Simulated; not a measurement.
# CsH: pressure against volume, fitted and tested on a withheld row

The database entry behind the starting cell differs from later determinations by our own check (0.1 to 0.3 % short, probably kX units), so it need not match the best structure at ambient conditions.

System: CsH, 1 Cs and 1 H in the cell, space group Fm-3m. From the study “CsH: band edges against volume”.

Method: DFT PBEsol, scalar-relativistic, plane waves, PAW. Settings shared by all rows: cutoff 420 eV, 8×8×8 k-mesh, Gaussian occupations, smearing width 0.02 eV. A parabola through the 4 points from -0.8 to 0.5 GPa with the conduction minimum at L gives a gap of 2.07 eV and a slope of -150 meV/GPa at zero pressure. Semilocal functionals usually give gaps that are too small, and light masses that are too light along with them. Spin–orbit coupling is left out, which can shift and split bands of the heavier elements.

Each row is one run; the cell is scaled evenly and the fractional positions agree within 0.0002.

Computed values, one withheld (times on 4 threads of Arm Neoverse V2, shared host):

| volume (Å³/atom) | pressure (GPa) | time |
| --- | --- | --- |
| 27.541 | 1.279 | 0.42 s |
| 29.161 | 0.523 | 0.42 s |
| 30.457 | 0.041 | 0.44 s |
| 31.429 | -0.262 | 0.44 s |
| 32.401 | -0.523 | 0.54 s |
| 33.373 | -0.748 | 0.54 s |
| 34.345 | ? | 0.48 s |

**Question.** What pressure should the row at volume = 34.345 Å³/atom hold? Fit a suitable law to the other rows.

**Law.** The bulk modulus is B = −dP/d ln V, and it changes with volume, so the pressure is fitted as a parabola in u = ln(V/31.429). In symbols, P = c0 + c1 u + c2 u², with pressure in GPa.

**Fit.** Least squares on 6 rows gives c0 = -0.26502, c1 = -9.14735 and c2 = 19.1592.

| volume (Å³/atom) | u | computed | fit | computed − fit |
| --- | --- | --- | --- | --- |
| 27.541 | -0.13206 | 1.279 | 1.2770 | 0.0020 |
| 29.161 | -0.074899 | 0.523 | 0.5276 | -0.0046 |
| 30.457 | -0.031415 | 0.041 | 0.0413 | -0.0003 |
| 31.429 | 0 | -0.262 | -0.2650 | 0.0030 |
| 32.401 | 0.030458 | -0.523 | -0.5259 | 0.0029 |
| 33.373 | 0.060016 | -0.748 | -0.7450 | -0.0030 |

At V = 31.429, where u = 0, the slope gives B = −dP/d ln V = 9.15 GPa. The fit crosses zero pressure at u = -0.0274, V = 30.58 Å³/atom.

**Prediction.** At volume = 34.345 Å³/atom, u = 0.088725, so the law predicts -0.9258 GPa. The computed value is -0.942 GPa, 0.0162 below the prediction (1.8 % of it). The row lies beyond the fitted rows, so this is an extrapolation. The miss is 5.5 times the rms residual of the fit, 0.0029.

[Hosts, paths, dates, database ids (printed as entryN), source tags and the programs' standing remarks are cut or masked in the printed files.]
